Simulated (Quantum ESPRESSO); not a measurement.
# GaSb: the gap against the share of exact exchange, part 2 of 3

How does the gap of GaSb depend on the share of exact exchange in a hybrid functional?

Quantum ESPRESSO 7.5; DFT PBE, scalar-relativistic, plane waves, PseudoDojo norm-conserving pseudopotentials, table sr-pbe-0.4.1-standard (the session's first sound run).

So far. Step 2 (Ground state): The run ends at a pressure of 2.31 GPa.

The database entry behind the starting cell differs from later determinations by our own check (about 0.4 % long), so it need not match the best structure at ambient conditions.

### Step 3. Hybrid run, α = 0.01

A share α of the semilocal exchange (in the screened form, of its short-range part) is replaced by exact exchange; cell, mesh and files are the same in all hybrid runs, which are listed by α.

This step: DFT PBE0-type hybrid, scalar-relativistic, plane waves, PseudoDojo norm-conserving pseudopotentials, table sr-pbe-0.4.1-standard (Quantum ESPRESSO 7.5).

scf.in

```
&control
   calculation = 'scf'
   prefix = 'x'
   outdir = './tmp'
   pseudo_dir = './pseudo'
   tprnfor = .false.
   tstress = .false.
/
&system
   ibrav = 0
   nat = 2
   ntyp = 2
   ecutwfc = 80.0
   input_dft = 'pbe0'
   occupations = 'smearing'
   smearing = 'gaussian'
   degauss = 0.001
   nqx1 = 4
   nqx2 = 4
   nqx3 = 4
   ecutfock = 120
   exx_fraction = 0.01
/
&electrons
   conv_thr = 1.0d-08
   mixing_beta = 0.7
   electron_maxstep = 100
/
ATOMIC_SPECIES
 Ga     69.7230  Ga.upf
 Sb    121.7600  Sb.upf
CELL_PARAMETERS angstrom
     0.000000000    3.059000000    3.059000000
     3.059000000    0.000000000    3.059000000
     3.059000000    3.059000000    0.000000000
ATOMIC_POSITIONS crystal
 Ga     0.000000000   0.000000000   0.000000000
 Sb     0.750000000   0.750000000   0.750000000
K_POINTS automatic
 4 4 4 0 0 0
```

Started as:

```sh
OMP_NUM_THREADS=1 mpirun -n 4 pw.x -nk 4 -in scf.in > scf.out
```

What it wrote:

```text
[banner, memory and clock lines left out]
Program PWSCF v.7.5

     IMPORTANT: XC functional enforced from input :
     Exchange-correlation= PBE0
                           (   6   4   8   4   0   0   0)
     EXX-fraction              =        0.25
     Any further DFT definition will be discarded
     Please, verify this is what you really want

     EXX fraction changed:   0.01
     Message from routine setup :
     BEWARE: nonlinear core correction is not consistent with hybrid XC
     Message from routine setup:
     using ibrav=0 with symmetry is DISCOURAGED, use correct ibrav instead

     EXX: q-point mesh:     4    4    4
     EXX: setup a grid of 64 q-points centered on each k-point
     (k+q)-points:
   0.0000000   0.0000000   0.0000000         1    1
   0.1767767   0.1767767  -0.1767767         2    1
  -0.3535534  -0.3535534   0.3535534         3    1
  -0.1767767  -0.1767767   0.1767767         2   -1
   0.1767767  -0.1767767   0.1767767         2    4
   0.3535534   0.0000000   0.0000000         4    1
  -0.1767767  -0.5303301   0.5303301         5    1
   0.0000000  -0.3535534   0.3535534         6    1
  -0.3535534   0.3535534  -0.3535534         3    4
  -0.1767767   0.5303301  -0.5303301         5    4
  -0.7071068   0.0000000   0.0000000         7    1
   0.1767767  -0.5303301   0.5303301         5   -4
  -0.1767767   0.1767767  -0.1767767         2   -4
   0.0000000   0.3535534  -0.3535534         6   -1
   0.1767767   0.5303301  -0.5303301         5   -1
  -0.3535534   0.0000000   0.0000000         4   -1
[...]
0.5303301  -0.5303301   0.1767767         5   -9
   0.7071068  -0.3535534   0.0000000         8   -1
   0.1767767   0.5303301   0.5303301         5    2
  -0.3535534   0.0000000  -0.3535534         6    6
   0.0000000   0.0000000  -0.3535534         4   -9
  -0.5303301  -0.5303301   0.1767767         5   12
  -0.3535534  -0.3535534   0.0000000         6  -11
  -0.1767767  -0.1767767  -0.1767767         2    2

     G-vector sticks info

     bravais-lattice index     =            0
     lattice parameter (alat)  =       8.1751  a.u.
     unit-cell volume          =     386.3359 (a.u.)^3
     number of atoms/cell      =            2
     number of atomic types    =            2
     number of electrons       =        28.00
     number of Kohn-Sham states=           18
     kinetic-energy cutoff     =      80.0000  Ry
     charge density cutoff     =     320.0000  Ry
     cutoff for Fock operator  =     120.0000  Ry
     scf convergence threshold =      1.0E-08
     mixing beta               =       0.7000
     number of iterations used =            8  plain     mixing
     Exchange-correlation= PBE0
                           (   6   4   8   4   0   0   0)
     EXX-fraction              =        0.01

     celldm(1)=   8.175105  celldm(2)=   0.000000  celldm(3)=   0.000000
     celldm(4)=   0.000000  celldm(5)=   0.000000  celldm(6)=   0.000000

     crystal axes: (cart. coord. in units of alat)
               a(1) = (   0.000000   0.707107   0.707107 )
               a(2) = (   0.707107   0.000000   0.707107 )
               a(3) = (   0.707107   0.707107   0.000000 )

     reciprocal axes: (cart. coord. in units 2 pi/alat)
               b(1) = ( -0.707107  0.707107  0.707107 )
               b(2) = (  0.707107 -0.707107  0.707107 )
               b(3) = (  0.707107  0.707107 -0.707107 )

     PseudoPot. # 1 for Ga read from file:
     ./pseudo/Ga.upf
     Pseudo is Norm-conserving + core correction, Zval = 13.0
     Using radial grid of 1902 points,  6 beta functions with:
                l(1) =   0
                l(2) =   0
                l(3) =   1
                l(4) =   1
                l(5) =   2
                l(6) =   2

     PseudoPot. # 2 for Sb read from file:
     ./pseudo/Sb.upf
     Pseudo is Norm-conserving + core correction, Zval = 15.0
     Using radial grid of 1434 points,  6 beta functions with:
                l(1) =   0
                l(2) =   0
                l(3) =   1
                l(4) =   1
                l(5) =   2
                l(6) =   2

     atomic species   valence    mass     pseudopotential
     Ga               13.00    69.72300     Ga( 1.00)
     Sb               15.00   121.76000     Sb( 1.00)

     24 Sym. Ops. (no inversion) found

   Cartesian axes

     site n.     atom                  positions (alat units)
         1        Ga     tau(   1) = (   0.0000000   0.0000000   0.0000000  )
         2        Sb     tau(   2) = (   1.0606602   1.0606602   1.0606602  )

     number of k points=     8  Gaussian smearing, width (Ry)=  0.0010
                       cart. coord. in units 2pi/alat
        k(    1) = (   0.0000000   0.0000000   0.0000000), wk =   0.0312500
        k(    2) = (   0.1767767   0.1767767  -0.1767767), wk =   0.2500000
        k(    3) = (  -0.3535534  -0.3535534   0.3535534), wk =   0.1250000
        k(    4) = (   0.3535534   0.0000000   0.0000000), wk =   0.1875000
        k(    5) = (  -0.1767767  -0.5303301   0.5303301), wk =   0.7500000
        k(    6) = (   0.0000000  -0.3535534   0.3535534), wk =   0.3750000
        k(    7) = (  -0.7071068   0.0000000   0.0000000), wk =   0.0937500
        k(    8) = (  -0.7071068   0.3535534   0.0000000), wk =   0.1875000

     Dense  grid:    37461 G-vectors     FFT dimensions: (  48,  48,  48)

     EXX: ACE will be initialized later

     Initial potential from superposition of free atoms

     starting charge      27.9968, renormalised to      28.0000
     Starting wfcs are   18 randomized atomic wfcs

     per-process dynamical memory:    31.4 Mb

     Self-consistent Calculation

     iteration #  1     ecut=    80.00 Ry     beta= 0.70
     Davidson diagonalization with overlap
     ethr =  1.00E-02,  avg # of iterations =  3.9

     Threshold (ethr) on eigenvalues was too large:
     Diagonalizing with lowered threshold

     Davidson diagonalization with overlap
     ethr =  1.06E-04,  avg # of iterations =  3.0

     total energy              =    -334.86077361 Ry
     estimated scf accuracy    <       0.03158118 Ry

     iteration #  2     ecut=    80.00 Ry     beta= 0.70
     Davidson diagonalization with overlap
     ethr =  1.13E-04,  avg # of iterations =  2.0

     total energy              =    -334.86298070 Ry
     estimated scf accuracy    <       0.00315023 Ry

     iteration #  3     ecut=    80.00 Ry     beta= 0.70
     Davidson diagonalization with overlap
     ethr =  1.13E-05,  avg # of iterations =  2.8

     total energy              =    -334.86364897 Ry
     estimated scf accuracy    <       0.00077798 Ry

[...]
total energy              =    -334.86379734 Ry
     estimated scf accuracy    <       0.00000001 Ry

     iteration #  8     ecut=    80.00 Ry     beta= 0.70
     Davidson diagonalization with overlap
     ethr =  4.11E-11,  avg # of iterations =  1.8

     End of self-consistent calculation

          k = 0.0000 0.0000 0.0000 (  4645 PWs)   bands (ev):

   -20.4213 -20.4213 -20.4213 -20.4037 -20.4037  -6.7028  -6.7028  -6.7028
    -6.6553  -6.6553  -3.1172   8.3612   8.3612   8.3612   8.3928  11.1341
    11.1341  11.1341

          k = 0.1768 0.1768-0.1768 (  4693 PWs)   bands (ev):

   -20.4210 -20.4199 -20.4199 -20.4033 -20.4033  -6.7166  -6.6967  -6.6967
    -6.6558  -6.6558  -2.5016   4.3316   7.6587   7.6587   9.1671  12.0016
    12.0016  13.5792

          k =-0.3536-0.3536 0.3536 (  4664 PWs)   bands (ev):

   -20.4207 -20.4187 -20.4187 -20.4027 -20.4027  -6.7301  -6.6917  -6.6917
    -6.6552  -6.6552  -1.4911   1.9917   7.2064   7.2064   8.7624  12.1087
    12.1087  14.8869

          k = 0.3536 0.0000 0.0000 (  4664 PWs)   bands (ev):

   -20.4228 -20.4184 -20.4184 -20.4045 -20.4021  -6.7267  -6.6900  -6.6900
    -6.6608  -6.6538  -2.2823   4.2982   6.6949   6.6949   9.6201  11.0822
    13.8830  13.8830

          k =-0.1768-0.5303 0.5303 (  4671 PWs)   bands (ev):

   -20.4219 -20.4176 -20.4170 -20.4041 -20.4017  -6.7376  -6.6857  -6.6839
    -6.6611  -6.6542  -1.1901   2.1932   5.2727   6.3696   9.9607  12.3061
    13.5635  14.2101

          k = 0.0000-0.3536 0.3536 (  4672 PWs)   bands (ev):

   -20.4203 -20.4190 -20.4183 -20.4031 -20.4029  -6.7306  -6.6896  -6.6890
    -6.6572  -6.6564  -1.6122   2.8308   5.1626   7.1340  10.3566  12.9672
    13.0800  13.4501

          k =-0.7071 0.0000 0.0000 (  4720 PWs)   bands (ev):

   -20.4244 -20.4154 -20.4154 -20.4054 -20.4006  -6.7476  -6.6768  -6.6768
    -6.6679  -6.6524  -0.6620   1.5446   5.7859   5.7859   9.2698   9.6121
    17.0848  17.0848

          k =-0.7071 0.3536 0.0000 (  4648 PWs)   bands (ev):

   -20.4207 -20.4191 -20.4154 -20.4041 -20.4017  -6.7413  -6.6843  -6.6798
    -6.6609  -6.6560  -0.6180   1.6770   5.0133   5.2313  12.0448  12.6957
    12.7812  13.1376

     the Fermi energy is     8.3796 ev

!    total energy              =    -334.86379734 Ry
     estimated scf accuracy    <          1.7E-09 Ry
     smearing contrib. (-TS)   =      -0.00000770 Ry
     internal energy E=F+TS    =    -334.86378964 Ry

     convergence has been achieved in   8 iterations

     Using ACE for calculation of exact exchange

     EXX grid:     8609 G-vectors     FFT dimensions: (  30,  30,  30)
     ACE projected onto    18 (nbndproj) and applied to    18 (nbnd) bands

     EXX: now go back to refine exchange calculation

     per-process dynamical memory:   545.5 Mb

     Self-consistent Calculation

     iteration #  1     ecut=    80.00 Ry     beta= 0.70
     Davidson diagonalization with overlap
     ethr =  4.11E-11,  avg # of iterations =  9.8

     total energy              =    -334.31434304 Ry
     estimated scf accuracy    <       0.00006690 Ry

     iteration #  2     ecut=    80.00 Ry     beta= 0.70
     Davidson diagonalization with overlap
     ethr =  2.39E-07,  avg # of iterations =  2.0

     total energy              =    -334.31436229 Ry
     estimated scf accuracy    <       0.00000435 Ry

     iteration #  3     ecut=    80.00 Ry     beta= 0.70
     Davidson diagonalization with overlap
     ethr =  1.55E-08,  avg # of iterations =  2.0

     total energy              =    -334.31436314 Ry
     estimated scf accuracy    <       0.00000014 Ry

     iteration #  4     ecut=    80.00 Ry     beta= 0.70
     Davidson diagonalization with overlap
     ethr =  4.92E-10,  avg # of iterations =  5.0

     End of self-consistent calculation

          k = 0.0000 0.0000 0.0000 (  4645 PWs)   bands (ev):

[...]
11.1567  11.1567

          k = 0.1768 0.1768-0.1768 (  4693 PWs)   bands (ev):

[...]
12.0278  13.6066

          k =-0.3536-0.3536 0.3536 (  4664 PWs)   bands (ev):

[...]
12.1370  14.9187

          k = 0.3536 0.0000 0.0000 (  4664 PWs)   bands (ev):

[...]
13.9138  13.9138

          k =-0.1768-0.5303 0.5303 (  4671 PWs)   bands (ev):

[...]
13.5934  14.2441

          k = 0.0000-0.3536 0.3536 (  4672 PWs)   bands (ev):

[...]
13.1085  13.4791

          k =-0.7071 0.0000 0.0000 (  4720 PWs)   bands (ev):

[...]
17.1237  17.1237

          k =-0.7071 0.3536 0.0000 (  4648 PWs)   bands (ev):

[...]
12.8109  13.1674

     the Fermi energy is     8.3698 ev

!    total energy              =    -334.31436321 Ry
     estimated scf accuracy    <          5.7E-09 Ry
     smearing contrib. (-TS)   =      -0.00000001 Ry
     internal energy E=F+TS    =    -334.31436319 Ry

     convergence has been achieved in   4 iterations

     Using ACE for calculation of exact exchange
     ACE projected onto    18 (nbndproj) and applied to    18 (nbnd) bands

     total energy              =    -334.31436367 Ry
     Harris-Foulkes estimate   =    -334.31436368 Ry
     est. exchange err (dexx)  =       0.00000047 Ry
     - averaged Fock potential =       0.55264658 Ry
     + Fock energy (ACE)       =      -0.27629539 Ry

     EXX: now go back to refine exchange calculation

     per-process dynamical memory:   532.1 Mb

     Self-consistent Calculation

     iteration #  1     ecut=    80.00 Ry     beta= 0.70
     Davidson diagonalization with overlap
     ethr =  4.92E-10,  avg # of iterations =  2.0

     Threshold (ethr) on eigenvalues was too large:
     Diagonalizing with lowered threshold

     Davidson diagonalization with overlap
     ethr =  2.93E-11,  avg # of iterations =  1.6

     End of self-consistent calculation

          k = 0.0000 0.0000 0.0000 (  4645 PWs)   bands (ev):

[...]
11.1569  11.1569

          k = 0.1768 0.1768-0.1768 (  4693 PWs)   bands (ev):

[...]
12.0279  13.6067

          k =-0.3536-0.3536 0.3536 (  4664 PWs)   bands (ev):

[...]
12.1372  14.9188

          k = 0.3536 0.0000 0.0000 (  4664 PWs)   bands (ev):

[...]
13.9139  13.9139

          k =-0.1768-0.5303 0.5303 (  4671 PWs)   bands (ev):

   -20.4585 -20.4541 -20.4534 -20.4402 -20.4378  -6.8010  -6.7483  -6.7464
    -6.7233  -6.7164  -1.2611   2.1351   5.2306   6.3295   9.9819  12.3338
    13.5935  14.2442

          k = 0.0000-0.3536 0.3536 (  4672 PWs)   bands (ev):

   -20.4569 -20.4555 -20.4549 -20.4391 -20.4391  -6.7938  -6.7522  -6.7516
    -6.7193  -6.7186  -1.6856   2.7766   5.1200   7.0974  10.3784  12.9977
    13.1085  13.4792

          k =-0.7071 0.0000 0.0000 (  4720 PWs)   bands (ev):

   -20.4609 -20.4518 -20.4518 -20.4414 -20.4366  -6.8110  -6.7393  -6.7393
    -6.7302  -6.7145  -0.7295   1.4824   5.7426   5.7426   9.2899   9.6335
    17.1238  17.1238

          k =-0.7071 0.3536 0.0000 (  4648 PWs)   bands (ev):

   -20.4573 -20.4556 -20.4518 -20.4402 -20.4379  -6.8047  -6.7468  -6.7423
    -6.7230  -6.7181  -0.6856   1.6157   4.9693   5.1881  12.0723  12.7235
    12.8111  13.1675

     the Fermi energy is     8.3705 ev

!    total energy              =    -334.31436367 Ry
     estimated scf accuracy    <          8.8E-09 Ry
     smearing contrib. (-TS)   =      -0.00000001 Ry
     internal energy E=F+TS    =    -334.31436367 Ry

     convergence has been achieved in   1 iterations

     Using ACE for calculation of exact exchange
     ACE projected onto    18 (nbndproj) and applied to    18 (nbnd) bands

!!   total energy              =    -334.31436367 Ry
     Harris-Foulkes estimate   =    -334.31436368 Ry
     est. exchange err (dexx)  =          8.1E-11 Ry
     - averaged Fock potential =       0.55259037 Ry
     + Fock energy (ACE)       =      -0.27629498 Ry

     EXX self-consistency reached

     XML data file, charge density, pseudopotentials, collected wavefunctions
```

Run time: 78 s. Hardware: 4 MPI ranks of Intel Xeon Platinum 8488C (Sapphire Rapids), shared host; peak memory 0.56 GiB; 5.2 min of CPU time.

Numbers from this step:

- free energy: -4548.5786 eV
- energy per atom: -2274.2893 eV
- gap on the mesh of this run: 0.07940 eV

At α = 0.01 the gap is 0.079 eV.

### Step 4. Hybrid run, α = 0.05

Against step 3, at the same geometry, the exact exchange changes.

scf.in, as its differences from that of step 3:

```diff
@@ -21,3 +21,3 @@
    ecutfock = 120
-   exx_fraction = 0.01
+   exx_fraction = 0.05
 /
```

What it wrote:

```text
[banner, memory and clock lines left out]
Program PWSCF v.7.5

     IMPORTANT: XC functional enforced from input :
     Exchange-correlation= PBE0
                           (   6   4   8   4   0   0   0)
     EXX-fraction              =        0.25
     Any further DFT definition will be discarded
     Please, verify this is what you really want

     EXX fraction changed:   0.05
     Message from routine setup :
[...]
convergence has been achieved in   1 iterations

     Using ACE for calculation of exact exchange
     ACE projected onto    18 (nbndproj) and applied to    18 (nbnd) bands

!!   total energy              =    -332.11772662 Ry
     Harris-Foulkes estimate   =    -332.11772662 Ry
     est. exchange err (dexx)  =          9.7E-11 Ry
     - averaged Fock potential =       2.76035084 Ry
     + Fock energy (ACE)       =      -1.38017478 Ry

     EXX self-consistency reached

     XML data file, charge density, pseudopotentials, collected wavefunctions
[key lines of the parts left out:]
the Fermi energy is     8.3238 ev
```

Elapsed: 2.3 min, on 4 MPI ranks; peak memory 0.56 GiB.

At α = 0.05 the gap is 0.275 eV, +196 meV from α = 0.01.

### Step 5. Hybrid run, α = 0.1

The geometry of step 4 again, with the exact exchange changed.

scf.in, as its differences from that of step 4:

```diff
@@ -21,3 +21,3 @@
    ecutfock = 120
-   exx_fraction = 0.05
+   exx_fraction = 0.1
 /
```

What it wrote:

```text
[banner, memory and clock lines left out]
Program PWSCF v.7.5

     IMPORTANT: XC functional enforced from input :
     Exchange-correlation= PBE0
                           (   6   4   8   4   0   0   0)
     EXX-fraction              =        0.25
     Any further DFT definition will be discarded
     Please, verify this is what you really want

     EXX fraction changed:   0.10
     Message from routine setup :
[...]
convergence has been achieved in   2 iterations

     Using ACE for calculation of exact exchange
     ACE projected onto    18 (nbndproj) and applied to    18 (nbnd) bands

!!   total energy              =    -329.37439041 Ry
     Harris-Foulkes estimate   =    -329.37439041 Ry
     est. exchange err (dexx)  =          2.1E-09 Ry
     - averaged Fock potential =       5.51417655 Ry
     + Fock energy (ACE)       =      -2.75709037 Ry

     EXX self-consistency reached

     XML data file, charge density, pseudopotentials, collected wavefunctions
[key lines of the parts left out:]
the Fermi energy is     8.2782 ev
```

The job ended after 82 s (4 MPI ranks; peak memory 0.56 GiB; 5.4 min of CPU time).

At α = 0.1 the gap is 0.527 eV, +252 meV from α = 0.05.

### Step 6. Hybrid run, α = 0.15

Against step 5, at the same geometry, the exact exchange changes.

scf.in, as its differences from that of step 5:

```diff
@@ -21,3 +21,3 @@
    ecutfock = 120
-   exx_fraction = 0.1
+   exx_fraction = 0.15
 /
```

What it wrote:

```text
[banner, memory and clock lines left out]
Program PWSCF v.7.5

     IMPORTANT: XC functional enforced from input :
     Exchange-correlation= PBE0
                           (   6   4   8   4   0   0   0)
     EXX-fraction              =        0.25
     Any further DFT definition will be discarded
     Please, verify this is what you really want

     EXX fraction changed:   0.15
     Message from routine setup :
[...]
convergence has been achieved in   1 iterations

     Using ACE for calculation of exact exchange
     ACE projected onto    18 (nbndproj) and applied to    18 (nbnd) bands

!!   total energy              =    -326.63379608 Ry
     Harris-Foulkes estimate   =    -326.63379608 Ry
     est. exchange err (dexx)  =          4.3E-10 Ry
     - averaged Fock potential =       8.26145660 Ry
     + Fock energy (ACE)       =      -4.13072973 Ry

     EXX self-consistency reached

     XML data file, charge density, pseudopotentials, collected wavefunctions
[key lines of the parts left out:]
the Fermi energy is     8.0771 ev
```

It took 1.7 min on 4 MPI ranks; peak memory 0.56 GiB; 6.8 min of CPU time.

At α = 0.15 the gap is 0.786 eV, +259 meV from α = 0.1.

### Step 7. Hybrid run, α = 0.2

Against step 6, at the same geometry, the exact exchange changes.

scf.in, as its differences from that of step 6:

```diff
@@ -21,3 +21,3 @@
    ecutfock = 120
-   exx_fraction = 0.15
+   exx_fraction = 0.2
 /
```

What it wrote:

```text
[banner, memory and clock lines left out]
Program PWSCF v.7.5

     IMPORTANT: XC functional enforced from input :
     Exchange-correlation= PBE0
                           (   6   4   8   4   0   0   0)
     EXX-fraction              =        0.25
     Any further DFT definition will be discarded
     Please, verify this is what you really want

     EXX fraction changed:   0.20
     Message from routine setup :
[...]
convergence has been achieved in   1 iterations

     Using ACE for calculation of exact exchange
     ACE projected onto    18 (nbndproj) and applied to    18 (nbnd) bands

!!   total energy              =    -323.89595328 Ry
     Harris-Foulkes estimate   =    -323.89595328 Ry
     est. exchange err (dexx)  =          3.7E-09 Ry
     - averaged Fock potential =      11.00214755 Ry
     + Fock energy (ACE)       =      -5.50107939 Ry

     EXX self-consistency reached

     XML data file, charge density, pseudopotentials, collected wavefunctions
[key lines of the parts left out:]
the Fermi energy is     8.1763 ev
```

Run time: 2.4 min. Hardware: 4 MPI ranks; peak memory 0.56 GiB; 9.4 min of CPU time.

At α = 0.2 the gap is 1.051 eV, +265 meV from α = 0.15.

(Part 2 of 3 ends here.)

[Launcher and loader lines and one remark on files are left out of these logs.]

[Logs are printed without paths, hosts, clocks, repeated set-up lines and the standing remarks that a program may print on its own settings, such as how far it seeks lower states.]

[Hosts, paths, dates, database ids (printed as entryN), source tags and the programs' standing remarks are cut or masked in the printed files.]
